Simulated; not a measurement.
# Fermi-contact shifts in Na2CoP2O7

Wanted: contact shifts and dipolar anisotropies of 31P, 23Na and 17O in paramagnetic Na2CoP2O7 at 320 K.

Calculated with an electronic-structure code; DFT, PBEsol+U, plane-wave PAW, default files (PAW set soft_2), collinear spin, scalar-relativistic.

## (1) The starting structure

It takes space group P-42_1m (No. 113, tetragonal). Conventional cell: a = 7.871 Å, b = 7.871 Å, c = 5.148 Å, α = 90.00°, β = 90.00°, γ = 90.00°. Nearest to Co lie 4 O at 1.97 Å. Nearest to P lie 4 O at 1.50 to 1.64 Å. Nearest to Na lie 8 O at 2.48 to 2.80 Å. O has 1 P at 1.55 Å and 1 Co at 1.97 Å and 2 Na at 2.48 to 2.73 Å nearest. O has 1 P at 1.50 Å and 3 Na at 2.60 to 2.80 Å nearest. O has 2 P at 1.64 Å and 2 Na at 2.52 Å nearest. Farther neighbours and most contacts between anions are not listed.

The cell is a computed entry of the Materials Project; it need not be the form that is stable at ambient conditions. The atoms were relaxed beforehand at this level of theory at fixed cell, with all moments parallel.

## (2) Saturated spin state

With all Co moments parallel, the spin density at each nucleus is that of the fully magnetised paramagnet. A Hubbard U holds the open shell closer to the ion than the plain functional does, which changes how much spin reaches the ligands.

File input.yaml:

```yaml
crystal:
  lattice:
    - [7.8709705, 0.0, 0.0]
    - [0.0, 7.8709705, 0.0]
    - [0.0, 0.0, 5.148493]
  atoms:
    - { symbol: Co, position: [0.5, 0.5, 0.0], spin: 3.0 }
    - { symbol: Co, position: [0.0, 0.0, 0.0], spin: 3.0 }
    - { symbol: P, position: [0.1379388708, 0.6379388708, 0.9314660196] }
    - { symbol: P, position: [0.6379388708, 0.8620611292, 0.0685339804] }
    - { symbol: P, position: [0.8620611292, 0.3620611292, 0.9314660196] }
    - { symbol: P, position: [0.3620611292, 0.1379388708, 0.0685339804] }
    - { symbol: Na, position: [0.3309173477, 0.8309173477, 0.5081489908] }
    - { symbol: Na, position: [0.8309173477, 0.6690826523, 0.4918510092] }
    - { symbol: Na, position: [0.6690826523, 0.1690826523, 0.5081489908] }
    - { symbol: Na, position: [0.1690826523, 0.3309173477, 0.4918510092] }
    - { symbol: O, position: [0.3038372456, 0.5799572119, 0.797115661] }
    - { symbol: O, position: [0.8038372456, 0.9200427881, 0.202884339] }
    - { symbol: O, position: [0.6961627544, 0.4200427881, 0.797115661] }
    - { symbol: O, position: [0.1961627544, 0.0799572119, 0.202884339] }
    - { symbol: O, position: [0.4200427881, 0.3038372456, 0.202884339] }
    - { symbol: O, position: [0.9200427881, 0.1961627544, 0.797115661] }
    - { symbol: O, position: [0.5799572119, 0.6961627544, 0.202884339] }
    - { symbol: O, position: [0.0799572119, 0.8038372456, 0.797115661] }
    - { symbol: O, position: [0.1385550045, 0.6385550045, 0.2233945794] }
    - { symbol: O, position: [0.6385550045, 0.8614449955, 0.7766054206] }
    - { symbol: O, position: [0.8614449955, 0.3614449955, 0.2233945794] }
    - { symbol: O, position: [0.3614449955, 0.1385550045, 0.7766054206] }
    - { symbol: O, position: [0.5, 0.0, 0.1813647962] }
    - { symbol: O, position: [0.0, 0.5, 0.8186352038] }
magnetization:
  spin_polarized: true
kpoints:
  mp_grid: { grid: [3, 3, 5] }
scf:
  lower_state_search: "off"
  occupations: { method: fermi_dirac, width: 0.02 }
hamiltonian:
  xc: pbesol
  hubbard: [{ species: Co, l: d, u_eff: 3.3 }]
output:
  efg:
    contact_densities: true
    quadrupole_moments_barn: { Co: 0.42, Na: 0.104, O: -0.02558 }
  forces: false
  write_density: true
  write_potential: true
  elf: true
  volumetric_format: npy
```

Command:

```
> dft run input.yaml --threads 4 --pin off --max-ram 16384MiB --backend cpu --events-out ev --progress --plain --runs-dir out
```

Numbers of over 12 decimals in the logs are rounded to 6 here.

Output:

```text
[a pick of lines, long numbers rounded; other set-up, energy and force rows are left out]
Functional definition: PBEsol
Crystal: 24 atoms, lattice volume = 318.960 Å³
Basis set: ecut = 420 eV, 6233 PW (Γ)
Symmetry: 8 space group operations
Magnetic group: BNS 113.267 (UNI 927), of the structure as read, at distance tolerance 6.8e-5 Å
k-points: 9 of 45 (time reversal used)
Functional: x = pbesol(κ = 0.804, μ = 0.123457), c = pbesol(β = 0.046)
SCF iter   1: F=—  HF=-26941.432422 eV  |F-HF|=—  |Δ(HF+E_count)|=         —  Δρ=2.57e-1 (↑6.70e-2 ↓2.57e-1)  dr2=3.08e2  dr2_m=3.14e1  M=0.657 μB ∫|m|=0.803 μB  β_m=0.30  ethr=3.10e-3  ⟨swp⟩=6.4  Hψ=8793  notcnv=0  defer=151
preconditioner: auto → Kerker (q_TF=auto, 2.466 Å⁻¹)  [metal: Δε(μ)=0.012 eV  Ē_g=18.283 eV  σ=0.020 eV  W_gap=0.15  n_scr=72 (ndim 8)  ℏωp=25.5 eV  f_vac=0.031  D(μ)=23.32/eV (n_scr^D=264)]
SCF iter   2: F=—  HF=-26917.139337 eV  |F-HF|=—  |Δ(HF+E_count)|=    2.43e1  Δρ=6.05e-2 (↑6.05e-2 ↓6.05e-2)  dr2=2.53e1  dr2_m=6.33e-1  M=6.000 μB ∫|m|=6.045 μB  β_m=0.30  ethr=3.10e-3  ⟨swp⟩=4.3  Hψ=4670  notcnv=0  defer=351
preconditioner: auto → Resta (q_TF=auto, 2.466 Å⁻¹)  ε∞=3.5  [insulator: Δε(μ)=0.055 eV  Ē_g=14.450 eV  σ=0.020 eV  W_gap=0.59  n_scr=72 (ndim 8)  ℏωp=23.0 eV  f_vac=0.038  D(μ)=6.41/eV (n_scr^D=38)  ε∞_Penn≈3.5]
SCF iter   3: F=—  HF=-26912.636218 eV  |F-HF|=—  |Δ(HF+E_count)|=    4.50e0  Δρ=3.46e-2 (↑3.01e-2 ↓3.46e-2)  dr2=7.90e0  dr2_m=3.44e-1  M=6.000 μB ∫|m|=6.034 μB  β_m=0.30  ethr=3.10e-3  ⟨swp⟩=2.9  Hψ=4156  notcnv=0  defer=351
SCF iter   4: F=—  HF=-26912.225445 eV  |F-HF|=—  |Δ(HF+E_count)|=   4.11e-1  Δρ=2.25e-2 (↑1.75e-2 ↓2.25e-2)  dr2=3.36e0  dr2_m=1.60e-1  M=6.000 μB ∫|m|=6.031 μB  β_m=0.54  ethr=3.10e-3  ⟨swp⟩=2.4  Hψ=2874  notcnv=0  defer=382
SCF iter   5: F=—  HF=-26912.826638 eV  |F-HF|=—  |Δ(HF+E_count)|=   6.01e-1  Δρ=1.36e-2 (↑9.00e-3 ↓1.36e-2)  dr2=1.07e0  dr2_m=2.76e-2  M=6.000 μB ∫|m|=6.045 μB  β_m=0.55  ethr=1.93e-3  ⟨swp⟩=4.0  Hψ=3907  notcnv=0  defer=375
SCF iter   6: F=—  HF=-26912.777307 eV  |F-HF|=—  |Δ(HF+E_count)|=   4.93e-2  Δρ=3.22e-3 (↑2.48e-3 ↓3.22e-3)  dr2=9.58e-2  dr2_m=9.85e-3  M=6.000 μB ∫|m|=6.043 μB  β_m=0.69  ethr=6.15e-4  ⟨swp⟩=3.0  Hψ=3812  notcnv=0  defer=376
SCF iter   7: F=—  HF=-26912.764779 eV  |F-HF|=—  |Δ(HF+E_count)|=   1.25e-2  Δρ=1.49e-3 (↑1.41e-3 ↓1.49e-3)  dr2=2.41e-2  dr2_m=7.20e-5  M=6.000 μB ∫|m|=6.042 μB  β_m=0.65  ethr=5.50e-5  ⟨swp⟩=3.6  Hψ=3588  notcnv=0  defer=380
SCF iter   8: F=—  HF=-26912.764631 eV  |F-HF|=—  |Δ(HF+E_count)|=   1.48e-4  Δρ=7.98e-4 (↑6.09e-4 ↓7.98e-4)  dr2=5.34e-3  dr2_m=6.36e-5  M=6.000 μB ∫|m|=6.041 μB  β_m=0.83  ethr=1.38e-5  ⟨swp⟩=2.9  Hψ=3035  notcnv=0  defer=380
SCF iter   9: F=—  HF=-26912.767352 eV  |F-HF|=—  |Δ(HF+E_count)|=   2.72e-3  Δρ=5.12e-4 (↑5.12e-4 ↓4.67e-4)  dr2=2.17e-3  dr2_m=6.79e-6  M=6.000 μB ∫|m|=6.041 μB  β_m=0.73  ethr=3.07e-6  ⟨swp⟩=2.6  Hψ=2752  notcnv=0  defer=380
SCF iter  10: F=—  HF=-26912.767307 eV  |F-HF|=—  |Δ(HF+E_count)|=   4.48e-5  Δρ=9.11e-5 (↑8.33e-5 ↓9.11e-5)  dr2=8.17e-5  dr2_m=1.66e-6  M=6.000 μB ∫|m|=6.041 μB  β_m=0.71  ethr=1.25e-6  ⟨swp⟩=3.6  Hψ=4134  notcnv=0  defer=380
SCF iter  11: F=—  HF=-26912.767798 eV  |F-HF|=—  |Δ(HF+E_count)|=   4.91e-4  Δρ=5.16e-5 (↑2.92e-5 ↓5.16e-5)  dr2=1.30e-5  dr2_m=1.06e-6  M=6.000 μB ∫|m|=6.041 μB  β_m=0.86  ethr=4.69e-8  ⟨swp⟩=2.2  Hψ=3222  notcnv=0  defer=380
SCF iter  12: F=—  HF=-26912.767826 eV  |F-HF|=—  |Δ(HF+E_count)|=   2.86e-5  Δρ=4.20e-5 (↑2.61e-5 ↓4.20e-5)  dr2=7.91e-6  dr2_m=6.17e-7  M=6.000 μB ∫|m|=6.041 μB  β_m=0.93  ethr=7.50e-9  ⟨swp⟩=2.9  Hψ=3245  notcnv=0  defer=380
SCF iter  13: F=—  HF=-26912.767838 eV  |F-HF|=—  |Δ(HF+E_count)|=   1.21e-5  Δρ=4.13e-5 (↑2.69e-5 ↓4.13e-5)  dr2=8.63e-6  dr2_m=4.39e-7  M=6.000 μB ∫|m|=6.041 μB  β_m=0.90  ethr=4.55e-9  ⟨swp⟩=2.9  Hψ=3373  notcnv=0  defer=380
SCF iter  14: F=—  HF=-26912.767843 eV  |F-HF|=—  |Δ(HF+E_count)|=   4.16e-6  Δρ=1.74e-5 (↑5.82e-6 ↓1.74e-5)  dr2=3.81e-7  dr2_m=2.08e-7  M=6.000 μB ∫|m|=6.041 μB  β_m=0.95  ethr=4.55e-9  ⟨swp⟩=2.8  Hψ=2829  notcnv=0  defer=380
SCF iter  15: F=—  HF=-26912.767847 eV  |F-HF|=—  |Δ(HF+E_count)|=   4.86e-6  Δρ=1.43e-5 (↑9.70e-6 ↓1.43e-5)  dr2=6.16e-7  dr2_m=1.02e-7  M=6.000 μB ∫|m|=6.041 μB  β_m=0.98  ethr=5.75e-11  ⟨swp⟩=17.0  Hψ=12508  notcnv=0
SCF iter  16: F=—  HF=-26912.767851 eV  |F-HF|=—  |Δ(HF+E_count)|=   3.92e-6  Δρ=1.21e-5 (↑9.66e-6 ↓1.21e-5)  dr2=8.73e-7  dr2_m=1.45e-8  M=6.000 μB ∫|m|=6.041 μB  β_m=0.90  ethr=2.19e-10  ⟨swp⟩=3.0  Hψ=3614  notcnv=0
SCF iter  17: F=-26912.767852 eV  HF=-26912.767851 eV  |F-HF|=2.97e-8  |Δ(HF+E_count)|=   1.14e-7  Δρ=3.01e-6 (↑2.18e-6 ↓3.01e-6)  dr2=8.06e-8  dr2_m=1.28e-9  M=6.000 μB ∫|m|=6.041 μB  ethr=5.75e-11  ⟨swp⟩=3.6  Hψ=6771  notcnv=0
SCF 1 converged in 17 iterations: F = -26912.767852 eV  dr2 = 8.06e-8
SCF converged after 17 iterations
Magnetization: 6.0000 μB (90.0000 up, 84.0000 down)
Absolute magnetization: 6.0371 μB (∫|ρ↑−ρ↓|, with the PAW one-centre terms)
[...]
electrostatic potential = -1487.869196 V   contact ρ = 15950.543505 e/Å³   contact ρ_s (e/Å³): all electrons +0.159793, valence +0.156887
  atom   7  Na V_zz =    -0.418750   η = 0.2556   by run symmetry: allowed   C_q = -1.0530 MHz
            electrostatic potential = -977.195443 V   contact ρ = 5875.428577 e/Å³   contact ρ_s (e/Å³): all electrons +0.001533, valence +0.001528
  atom   8  Na V_zz =    -0.418750   η = 0.2556   by run symmetry: allowed   C_q = -1.0530 MHz
            electrostatic potential = -977.195443 V   contact ρ = 5875.428577 e/Å³   contact ρ_s (e/Å³): all electrons +0.001533, valence +0.001528
  atom   9  Na V_zz =    -0.418750   η = 0.2556   by run symmetry: allowed   C_q = -1.0530 MHz
            electrostatic potential = -977.195443 V   contact ρ = 5875.428577 e/Å³   contact ρ_s (e/Å³): all electrons +0.001533, valence +0.001528
  atom  10  Na V_zz =    -0.418750   η = 0.2556   by run symmetry: allowed   C_q = -1.0530 MHz
            electrostatic potential = -977.195443 V   contact ρ = 5875.428577 e/Å³   contact ρ_s (e/Å³): all electrons +0.001533, valence +0.001528
  atom  11  O  V_zz =    +8.672681   η = 0.3409   by run symmetry: allowed   C_q = -5.3642 MHz
            electrostatic potential = -618.862167 V   contact ρ = 2142.608345 e/Å³   contact ρ_s (e/Å³): all electrons +0.387760, valence +0.452477
  atom  12  O  V_zz =    +8.672681   η = 0.3409   by run symmetry: allowed   C_q = -5.3642 MHz
            electrostatic potential = -618.862167 V   contact ρ = 2142.608345 e/Å³   contact ρ_s (e/Å³): all electrons +0.387760, valence +0.452477
  atom  13  O  V_zz =    +8.672681   η = 0.3409   by run symmetry: allowed   C_q = -5.3642 MHz
            electrostatic potential = -618.862167 V   contact ρ = 2142.608345 e/Å³   contact ρ_s (e/Å³): all electrons +0.387760, valence +0.452477
  atom  14  O  V_zz =    +8.672681   η = 0.3409   by run symmetry: allowed   C_q = -5.3642 MHz
            electrostatic potential = -618.862167 V   contact ρ = 2142.608345 e/Å³   contact ρ_s (e/Å³): all electrons +0.387760, valence +0.452477
  atom  15  O  V_zz =    +8.672681   η = 0.3409   by run symmetry: allowed   C_q = -5.3642 MHz
            electrostatic potential = -618.862167 V   contact ρ = 2142.608345 e/Å³   contact ρ_s (e/Å³): all electrons +0.387760, valence +0.452477
  atom  16  O  V_zz =    +8.672681   η = 0.3409   by run symmetry: allowed   C_q = -5.3642 MHz
            electrostatic potential = -618.862167 V   contact ρ = 2142.608345 e/Å³   contact ρ_s (e/Å³): all electrons +0.387760, valence +0.452477
  atom  17  O  V_zz =    +8.672681   η = 0.3409   by run symmetry: allowed   C_q = -5.3642 MHz
            electrostatic potential = -618.862167 V   contact ρ = 2142.608345 e/Å³   contact ρ_s (e/Å³): all electrons +0.387760, valence +0.452477
  atom  18  O  V_zz =    +8.672681   η = 0.3409   by run symmetry: allowed   C_q = -5.3642 MHz
            electrostatic potential = -618.862167 V   contact ρ = 2142.608345 e/Å³   contact ρ_s (e/Å³): all electrons +0.387760, valence +0.452477
  atom  19  O  V_zz =    +7.533104   η = 0.1062   by run symmetry: allowed   C_q = -4.6594 MHz
            electrostatic potential = -619.484955 V   contact ρ = 2143.945067 e/Å³   contact ρ_s (e/Å³): all electrons +0.013400, valence +0.020240
  atom  20  O  V_zz =    +7.533104   η = 0.1062   by run symmetry: allowed   C_q = -4.6594 MHz
            electrostatic potential = -619.484955 V   contact ρ = 2143.945067 e/Å³   contact ρ_s (e/Å³): all electrons +0.013400, valence +0.020240
  atom  21  O  V_zz =    +7.533104   η = 0.1062   by run symmetry: allowed   C_q = -4.6594 MHz
            electrostatic potential = -619.484955 V   contact ρ = 2143.945067 e/Å³   contact ρ_s (e/Å³): all electrons +0.013400, valence +0.020240
  atom  22  O  V_zz =    +7.533104   η = 0.1062   by run symmetry: allowed   C_q = -4.6594 MHz
            electrostatic potential = -619.484955 V   contact ρ = 2143.945067 e/Å³   contact ρ_s (e/Å³): all electrons +0.013400, valence +0.020240
  atom  23  O  V_zz =   +12.805012   η = 0.3716   by run symmetry: allowed   C_q = -7.9202 MHz
            electrostatic potential = -617.660155 V   contact ρ = 2141.296189 e/Å³   contact ρ_s (e/Å³): all electrons +0.085543, valence +0.090113
  atom  24  O  V_zz =   +12.805012   η = 0.3716   by run symmetry: allowed   C_q = -7.9202 MHz
            electrostatic potential = -617.660155 V   contact ρ = 2141.296189 e/Å³   contact ρ_s (e/Å³): all electrons +0.085543, valence +0.090113
--- Band table (eV; the first three rows and the last of 18) ---
  k-point 0 ↑: bands = ["-91.4047", "-91.4047", "-54.9064", "-54.9064", "-54.7798", "-54.7798", "-54.7797", "-54.7797", "-45.3135", "-45.3132", "-45.3130", "-45.3130", "-17.7075", "-17.5507", "-17.4417", "-17.4417", "-17.4042", "-17.4021", "-17.3994", "-17.3994", "-17.3976", "-17.3865", "-17.3856", "-17.3811", "-17.3811", "-17.1451", "-16.2191", "-16.2191", "-14.9750", "-14.8994", "-14.3771", "-14.2520", "-14.2520",  [...]
  k-point 1 ↑: bands = ["-91.4047", "-91.4047", "-54.9064", "-54.9064", "-54.7798", "-54.7798", "-54.7798", "-54.7798", "-45.3135", "-45.3132", "-45.3130", "-45.3130", "-17.7156", "-17.5445", "-17.4418", "-17.4418", "-17.4158", "-17.4017", "-17.3984", "-17.3984", "-17.3871", "-17.3865", "-17.3808", "-17.3808", "-17.3575", "-17.1575", "-16.2118", "-16.2118", "-14.9800", "-14.8889", "-14.3770", "-14.2514", "-14.2514",  [...]
  k-point 2 ↑: bands = ["-91.4047", "-91.4046", "-54.9064", "-54.9064", "-54.7797", "-54.7797", "-54.7797", "-54.7797", "-45.3135", "-45.3132", "-45.3130", "-45.3130", "-17.7326", "-17.5162", "-17.4421", "-17.4421", "-17.4060", "-17.4011", "-17.3968", "-17.3968", "-17.3866", "-17.3865", "-17.3801", "-17.3801", "-17.3463", "-17.1688", "-16.1999", "-16.1999", "-14.9850", "-14.8743", "-14.3769", "-14.2504", "-14.2504",  [...]
  k-point 8 ↓: bands = ["-88.2444", "-88.2444", "-51.7871", "-51.7871", "-51.6931", "-51.6931", "-51.6931", "-51.6931", "-45.3133", "-45.3133", "-45.3130", "-45.3130", "-17.6540", "-17.6062", "-17.4398", "-17.4325", "-17.4006", "-17.3995", "-17.3945", "-17.3943", "-17.3912", "-17.3909", "-17.3812", "-17.3804", "-17.2389", "-17.2002", "-16.1611", "-16.1610", "-14.8789", "-14.8463", "-14.2323", "-14.1902", "-14.1315",  [...]
Occupation matrices written to <dir>
[key lines of the parts left out:]
Free energy (F): -26912.767852 eV
Fermi energy:    5.596795 eV
```

Elapsed: 48 s, on 4 threads of Arm Neoverse V1, shared host; peak memory 1.3 GiB.

The cell holds 6.00 μB on 2 Co, so S = 1.50. The contact field is B = (2μ₀/3) μB ρ_s, 7.769 T for 1 e/Å³, and A_iso = γB/(2πS) sums over all ions. The valence part leaves out the polarisation of the shells that the files keep in the core (H has none; for Li and Na most or all inner electrons count as valence):

```csv
site,atom,atoms in cell,links to Co,field (T),valence part (T),A_iso (MHz)
P,3,4,2 Co through links of 121° (2),1.24,1.22,14.3
Na,7,4,4 Co through links of 112 to 120° (4),0.0119,0.0119,0.0895
O(1),11,8,bonded to 1 Co at 1.97 Å,3.01,3.52,-11.6
O(2),19,4,no Co within 3.2 Å,0.104,0.157,-0.401
O(3),23,2,no Co within 3.2 Å,0.665,0.700,-2.56
```

Spin density in the ac plane at fractional y = 0.000, with atoms of Co and O within 0.2 Å of it.

Values in units of 1e0 e/Å³, 8 rows by 16 columns, each cell a mean:
```
2.1 0.4 0.0 0.0 0.0 0.0 0.0 0.0 0.0 0.0 0.0 0.0 0.0 0.0 0.2 1.3
0.0 0.0 0.0 0.0 0.0 0.0 0.0 0.0 0.0 0.0 0.0 0.0 0.0 0.0 0.0 0.0
0.0 0.0 0.0 0.0 0.0 0.0 0.0 0.0 0.0 0.0 0.0 0.0 0.0 0.0 0.0 0.0
0.0 0.0 0.0 0.0 0.0 0.0 0.0 0.0 0.0 0.0 0.0 0.0 0.0 0.0 0.0 0.0
0.0 0.0 0.0 0.0 0.0 0.0 0.0 0.0 0.0 0.0 0.0 0.0 0.0 0.0 0.0 0.0
0.0 0.0 0.0 0.0 0.0 0.0 0.0 0.0 0.0 0.0 0.0 0.0 0.0 0.0 0.0 0.0
0.0 0.1 0.0 0.0 0.0 0.0 0.0 0.0 0.0 0.0 0.0 0.0 0.0 0.0 0.0 0.1
4.5 0.5 0.0 0.0 0.0 0.0 0.0 0.0 0.0 0.0 0.0 0.0 0.0 0.0 0.1 2.4
```
Columns run along a (7.9 Å), rows up along c (5.1 Å). Atoms in or near the plane, at fractional coordinates: Co at (0.00, 0.00), O at (0.50, 0.18).

## (3) Reversing single moments

Above the ordering point the moments are not free: their couplings set the Weiss constant, which scales every shift. Reversing one ion measures these couplings, and shows at once how much of each shift that ion sends.

input.yaml: that of step 2 with these lines changed.

```diff
@@ -6,4 +6,4 @@
   atoms:
-    - { symbol: Co, position: [0.5, 0.5, 0.0], spin: 3.0 }
-    - { symbol: Co, position: [0.0, 0.0, 0.0], spin: 3.0 }
+    - { symbol: Co, position: [0.5, 0.5, 0.0], spin: -2.5 }
+    - { symbol: Co, position: [0.0, 0.0, 0.0], spin: 2.5 }
     - { symbol: P, position: [0.1379388708, 0.6379388708, 0.9314660196] }
@@ -45,5 +45 @@
   forces: false
-  write_density: true
-  write_potential: true
-  elf: true
-  volumetric_format: npy
```

Output:

```text
[a pick of lines, long numbers rounded; other set-up, energy and force rows are left out]
[...]
atom   1  Co V_zz =    +4.832490   η = 0.0000   by run symmetry: allowed   C_q = +49.0766 MHz
[...]
atom   2  Co V_zz =    +4.832457   η = 0.0000   by run symmetry: allowed   C_q = +49.0763 MHz
[...]
atom   3  P  V_zz =    +6.033577   η = 0.4736   by run symmetry: allowed
[...]
atom   4  P  V_zz =    +6.033577   η = 0.4736   by run symmetry: allowed
[...]
atom   5  P  V_zz =    +6.033577   η = 0.4736   by run symmetry: allowed
[...]
atom   6  P  V_zz =    +6.033577   η = 0.4736   by run symmetry: allowed
[...]
atom   7  Na V_zz =    -0.419196   η = 0.2550   by run symmetry: allowed   C_q = -1.0542 MHz
[...]
atom   8  Na V_zz =    -0.419196   η = 0.2550   by run symmetry: allowed   C_q = -1.0542 MHz
[...]
atom   9  Na V_zz =    -0.419196   η = 0.2550   by run symmetry: allowed   C_q = -1.0542 MHz
[...]
atom  14  O  V_zz =    +8.678321   η = 0.3436   by run symmetry: allowed   C_q = -5.3677 MHz
[...]
atom  15  O  V_zz =    +8.678289   η = 0.3436   by run symmetry: allowed   C_q = -5.3677 MHz
[...]
atom  16  O  V_zz =    +8.678321   η = 0.3436   by run symmetry: allowed   C_q = -5.3677 MHz
[...]
atom  17  O  V_zz =    +8.678289   η = 0.3436   by run symmetry: allowed   C_q = -5.3677 MHz
[...]
atom  18  O  V_zz =    +8.678321   η = 0.3436   by run symmetry: allowed   C_q = -5.3677 MHz
[...]
atom  19  O  V_zz =    +7.529791   η = 0.1045   by run symmetry: allowed   C_q = -4.6573 MHz
[...]
atom  20  O  V_zz =    +7.529791   η = 0.1045   by run symmetry: allowed   C_q = -4.6573 MHz
[...]
atom  21  O  V_zz =    +7.529791   η = 0.1045   by run symmetry: allowed   C_q = -4.6573 MHz
[...]
atom  22  O  V_zz =    +7.529791   η = 0.1045   by run symmetry: allowed   C_q = -4.6573 MHz
[...]
atom  23  O  V_zz =   +12.805598   η = 0.3717   by run symmetry: allowed   C_q = -7.9205 MHz
[...]
atom  24  O  V_zz =   +12.805598   η = 0.3717   by run symmetry: allowed   C_q = -7.9205 MHz
[...]
Occupation matrices written to <dir>
```

The job ended after 44 s (4 threads; peak memory 1.4 GiB; 2.7 min of CPU time).

The parallel state has -26912.7679 eV at zero smearing. Each flip reverses one ion with all its periodic images. It gives an energy and, by half the change of the contact field, the share of that set of ions in each shift at 320 K (ppm; atoms of one site can get unlike shares):

```csv
atom reversed,energy (eV),change (meV),P,Na,O(1),O(2),O(3)
Co1,-26912.7808,-13.0,2170,21,580 / 9960,182,1160
```

In mean-field theory Θ = ΔE (S + 1) / (6 S k_B): Θ = -42 K. Couplings between an ion and its own images are missing, and in this cell images lie no farther than 1.2 times the shortest distance between magnetic ions, so couplings that may matter are lost and this Θ is not relied on. Θ = 0 is used for the shifts.

(Part 1 of 2 ends here.)

[Logs are printed without paths, hosts, clocks, repeated set-up lines and the standing remarks that a program may print on its own settings, such as how far it seeks lower states.]

[Hosts, paths, dates, database ids (printed as entryN), source tags and the programs' standing remarks are cut or masked in the printed files.]
